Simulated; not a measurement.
**RbFeCl3: parallel and opposed starts**

Wanted: the moments of RbFeCl3 and the energy of each order that was tried.

Program: an electronic-structure code. Level of theory: LDA; plane-wave spin-polarised DFT, collinear, default PAW files, self-consistent single point. Results are calculated unless marked as measured.

This is a report of a sequence of runs, with most program output left out.

## 1. The starting structure

Symmetry: Pm-3m, No. 221, cubic system. Conventional cell: a = 4.930 Å, b = 4.930 Å, c = 4.930 Å, α = 90.00°, β = 90.00°, γ = 90.00°. Rb has 12 Cl at 3.49 Å nearest. Fe has 6 Cl at 2.47 Å nearest. Nearest to Cl lie 2 Fe at 2.47 Å and 4 Rb at 3.49 Å. Farther neighbours and most contacts between anions are not listed.

## 2. Order 1, typed as ferro +

The first start has every moment pointing the same way.

File input.yaml:

```yaml
crystal:
  lattice:
    - [4.93012219, 0.0, 0.0]
    - [0.0, 4.93012219, 0.0]
    - [0.0, 0.0, 4.93012219]
  atoms:
    - { symbol: Rb, position: [0.5, 0.5, 0.5] }
    - { symbol: Fe, position: [0.0, 0.0, 0.0], spin: 4.0 }
    - { symbol: Cl, position: [0.5, 0.0, 0.0] }
    - { symbol: Cl, position: [0.0, 0.5, 0.0] }
    - { symbol: Cl, position: [0.0, 0.0, 0.5] }
magnetization:
  spin_polarized: true
kpoints:
  mp_grid: { grid: [6, 6, 6] }
hamiltonian:
  xc: lda
scf:
  occupations: { method: fermi_dirac, width: 0.02 }
  lower_state_search: "off"
checkpoint:
  write: ground.run
  compress: false
  write_wavefunctions: false
  write_every: 100000
```

Launch:

```
$ dft run input.yaml --threads 4 --pin off --max-ram 8192MiB --backend cpu --events-out ev --progress --plain --runs-dir out
```

Run time: 4.5 s. Hardware: 4 threads of Arm Neoverse V2, shared host; peak memory 0.49 GiB.

Site moment by atom:

| atom | site moment (μB) |
| --- | --- |
| Rb1 | 0.00 |
| Fe2 | 3.44 |
| Cl3 | 0.11 |
| Cl4 | 0.11 |
| Cl5 | 0.11 |

The run ends ferromagnetic, with moments up to 3.44 μB.

## 3. Order 2, typed as antiferro q=(1/2,1/2,1/2) +−

Wavevectors q are in fractions of the reciprocal vectors of the first cell as typed.

Now an order with opposed moments, at the same cutoff and smearing.

The cell is doubled to 10 atoms to hold this order.

input.yaml, the sections that differ from step 2:

```yaml
crystal:
  lattice:
    - [9.86024438, 0.0, 0.0]
    - [4.93012219, 4.93012219, 0.0]
    - [4.93012219, 0.0, 4.93012219]
  atoms:
    - { symbol: Rb, position: [0.75, 0.5, 0.5] }
    - { symbol: Rb, position: [0.25, 0.5, 0.5] }
    - { symbol: Fe, position: [0.0, 0.0, 0.0], spin: 4.0 }
    - { symbol: Fe, position: [0.5, 0.0, 0.0], spin: -4.0 }
    - { symbol: Cl, position: [0.25, 0.0, 0.0] }
    - { symbol: Cl, position: [0.75, 0.0, 0.0] }
    - { symbol: Cl, position: [0.75, 0.5, 0.0] }
    - { symbol: Cl, position: [0.25, 0.5, 0.0] }
    - { symbol: Cl, position: [0.75, 0.0, 0.5] }
    - { symbol: Cl, position: [0.25, 0.0, 0.5] }
kpoints:
  mp_grid: { grid: [3, 6, 6] }
# magnetization, hamiltonian, scf, checkpoint: as in step 2
```

Elapsed: 4.2 s, on 4 threads; peak memory 0.79 GiB.

Site moment by atom:

| atom | site moment (μB) |
| --- | --- |
| Rb1 | 0.00 |
| Rb2 | 0.00 |
| Fe3 | 3.25 |
| Fe4 | -3.25 |
| Cl5 | 0.00 |
| Cl6 | 0.00 |
| Cl7 | 0.00 |
| Cl8 | 0.00 |
| Cl9 | 0.00 |
| Cl10 | 0.00 |

The run ends antiferromagnetic, with moments up to 3.25 μB, 9.31 meV an atom below the first run in free energy.

## 4. Start 3: antiferro q=(0,0,1/2) +−

The density is converged from the given moments; the state reached depends on that start.

The cell is doubled to 10 atoms to hold this order.

This run holds the same structure in another cell (a 9.860 → 4.930 Å, b 6.972 → 4.930 Å, c 6.972 → 9.860 Å, α 60.0 → 90.0°, β 45.0 → 90.0°, γ 45.0 → 90.0°).

input.yaml, the sections that differ from step 3:

```yaml
crystal:
  lattice:
    - [4.93012219, 0.0, 0.0]
    - [0.0, 4.93012219, 0.0]
    - [0.0, 0.0, 9.86024438]
  atoms:
    - { symbol: Rb, position: [0.5, 0.5, 0.25] }
    - { symbol: Rb, position: [0.5, 0.5, 0.75] }
    - { symbol: Fe, position: [0.0, 0.0, 0.0], spin: 4.0 }
    - { symbol: Fe, position: [0.0, 0.0, 0.5], spin: -4.0 }
    - { symbol: Cl, position: [0.5, 0.0, 0.0] }
    - { symbol: Cl, position: [0.5, 0.0, 0.5] }
    - { symbol: Cl, position: [0.0, 0.5, 0.0] }
    - { symbol: Cl, position: [0.0, 0.5, 0.5] }
    - { symbol: Cl, position: [0.0, 0.0, 0.25] }
    - { symbol: Cl, position: [0.0, 0.0, 0.75] }
kpoints:
  mp_grid: { grid: [6, 6, 3] }
# magnetization, hamiltonian, scf, checkpoint: as in step 3
```

It took 9.5 s on 4 threads; peak memory 0.92 GiB.

Site moment by atom:

| atom | site moment (μB) |
| --- | --- |
| Rb1 | 0.00 |
| Rb2 | 0.00 |
| Fe3 | 3.37 |
| Fe4 | -3.37 |
| Cl5 | 0.10 |
| Cl6 | -0.10 |
| Cl7 | 0.10 |
| Cl8 | -0.10 |
| Cl9 | 0.00 |
| Cl10 | 0.00 |

The run ends antiferromagnetic, with moments up to 3.37 μB, 6.58 meV an atom below the first run in free energy.

## 5. Start 4: antiferro q=(0,1/2,1/2) +−

This order needs a doubled cell of 10 atoms.

This run holds the same structure in another cell (b 4.930 → 9.860 Å, c 9.860 → 6.972 Å, α 90.0 → 45.0°).

input.yaml, the sections that differ from step 4:

```yaml
crystal:
  lattice:
    - [4.93012219, 0.0, 0.0]
    - [0.0, 9.86024438, 0.0]
    - [0.0, 4.93012219, 4.93012219]
  atoms:
    - { symbol: Rb, position: [0.5, 0.0, 0.5] }
    - { symbol: Rb, position: [0.5, 0.5, 0.5] }
    - { symbol: Fe, position: [0.0, 0.0, 0.0], spin: 4.0 }
    - { symbol: Fe, position: [0.0, 0.5, 0.0], spin: -4.0 }
    - { symbol: Cl, position: [0.5, 0.0, 0.0] }
    - { symbol: Cl, position: [0.5, 0.5, 0.0] }
    - { symbol: Cl, position: [0.0, 0.25, 0.0] }
    - { symbol: Cl, position: [0.0, 0.75, 0.0] }
    - { symbol: Cl, position: [0.0, 0.75, 0.5] }
    - { symbol: Cl, position: [0.0, 0.25, 0.5] }
kpoints:
  mp_grid: { grid: [6, 3, 6] }
# magnetization, hamiltonian, scf, checkpoint: as in step 4
```

The job ended after 11 s (4 threads; peak memory 0.99 GiB).

The run ends antiferromagnetic, with moments up to 3.30 μB, 11.0 meV an atom below the first run in free energy.

## 6. The states side by side

Lowest of the starts tried; no proof of the ground state. Ranking, by row:

| typed order | final state | order kept | energy over the lowest (meV an atom) | energy (meV a magnetic atom) | largest moment (μB) | net moment (μB a cell) | atoms |
| --- | --- | --- | --- | --- | --- | --- | --- |
| antiferro q=(0,1/2,1/2) +- | antiferromagnetic | yes | 0 | 0 | 3.301 | 0 | 10 |
| antiferro q=(1/2,1/2,1/2) +- | antiferromagnetic | yes | 1.678 | 8.39 | 3.252 | 0 | 10 |
| antiferro q=(0,0,1/2) +- | antiferromagnetic | yes | 4.408 | 22.04 | 3.37 | 0 | 10 |
| ferro + | ferromagnetic | yes | 10.98 | 54.92 | 3.444 | 4 | 5 |

## 7. Against a Heisenberg model

Couplings from a run on the lowest state (constrained moments), the nearest shells, then any above a tenth of the largest J:

| pair | distance (Å) | mean J (meV) | range within the shell (meV) |
| --- | --- | --- | --- |
| Fe–Fe | 4.93 | 9.13 | 27 |
| Fe–Fe | 6.97 | 2.05 | 8.3 |
| Fe–Fe | 8.54 | -0.0756 | 0 |

With E = −Σ J e·e over ordered pairs, summed pair by pair out to 9.86 Å, the orders cost (meV a magnetic atom):

| typed order | self-consistent | from the couplings |
| --- | --- | --- |
| antiferro q=(0,1/2,1/2) +- | 0.0 | 0.0 |
| antiferro q=(1/2,1/2,1/2) +- | 8.4 | -24.2 |
| antiferro q=(0,0,1/2) +- | 22.0 | -6.8 |
| ferro + | 54.9 | -132.5 |

## 8. Outcome

* lowest state found: antiferromagnetic (typed antiferro q=(0,1/2,1/2) +−)
* largest site moment in that state: 3.30 μB
* net moment a cell in that state: 0 μB
* next state: antiferromagnetic, 8.39 meV a magnetic atom higher

Of the runs that finished, the antiferromagnetic state from the start «antiferro q=(0,1/2,1/2) +−» lies lowest, with moments up to 3.30 μB, 8.4 meV a magnetic atom below the next, another antiferromagnetic state. The moments on Fe change by no more than 6 % between the orders, so they keep their size. A coupling run on the lowest state with moments reads a negative rotation (-339 meV a cell at q = (0.38, 0.00, 0.00) of its cell, a point of a coarse mesh), so another order, collinear or not, may lie lower; for orders in the ranking the self-consistent energies outweigh this reading. The couplings rank the orders otherwise than the self-consistent runs; why was not tested. These are free energies at a smearing of 0.02 eV; extrapolated to zero width the step to the next state is 13.7 meV a magnetic atom.

To bear in mind: Only free energies at a smearing of 0.02 eV are compared; with states at the Fermi level the differences shift at zero width. Only 4 distinct collinear end states were compared; further patterns, canted and longer-period orders are not in the ranking. The cell is a computed entry of a database, at its computed volume; whether it is the phase that this substance takes at low temperature was not checked, so the results belong to this structure alone. The program's own search for lower states was off in the run that this rests on. This state has no gap, for one spin at least. Whether the real crystal is a metal was not checked: correlation or a distortion that this level or cell lacks can open a gap in such compounds.

[Logs and program files are shortened in this print: banners, set-up blocks, solver, clock and traceback lines can be left out without a mark of their own.]

[Logs are printed without paths, hosts, clocks, repeated set-up lines and the standing remarks that a program may print on its own settings, such as how far it seeks lower states.]

[Hosts, paths, dates, database ids (printed as entryN), source tags and the programs' standing remarks are cut or masked in the printed files.]

[Where a cell is said to come from a database of computed structures, the database is the Materials Project.]
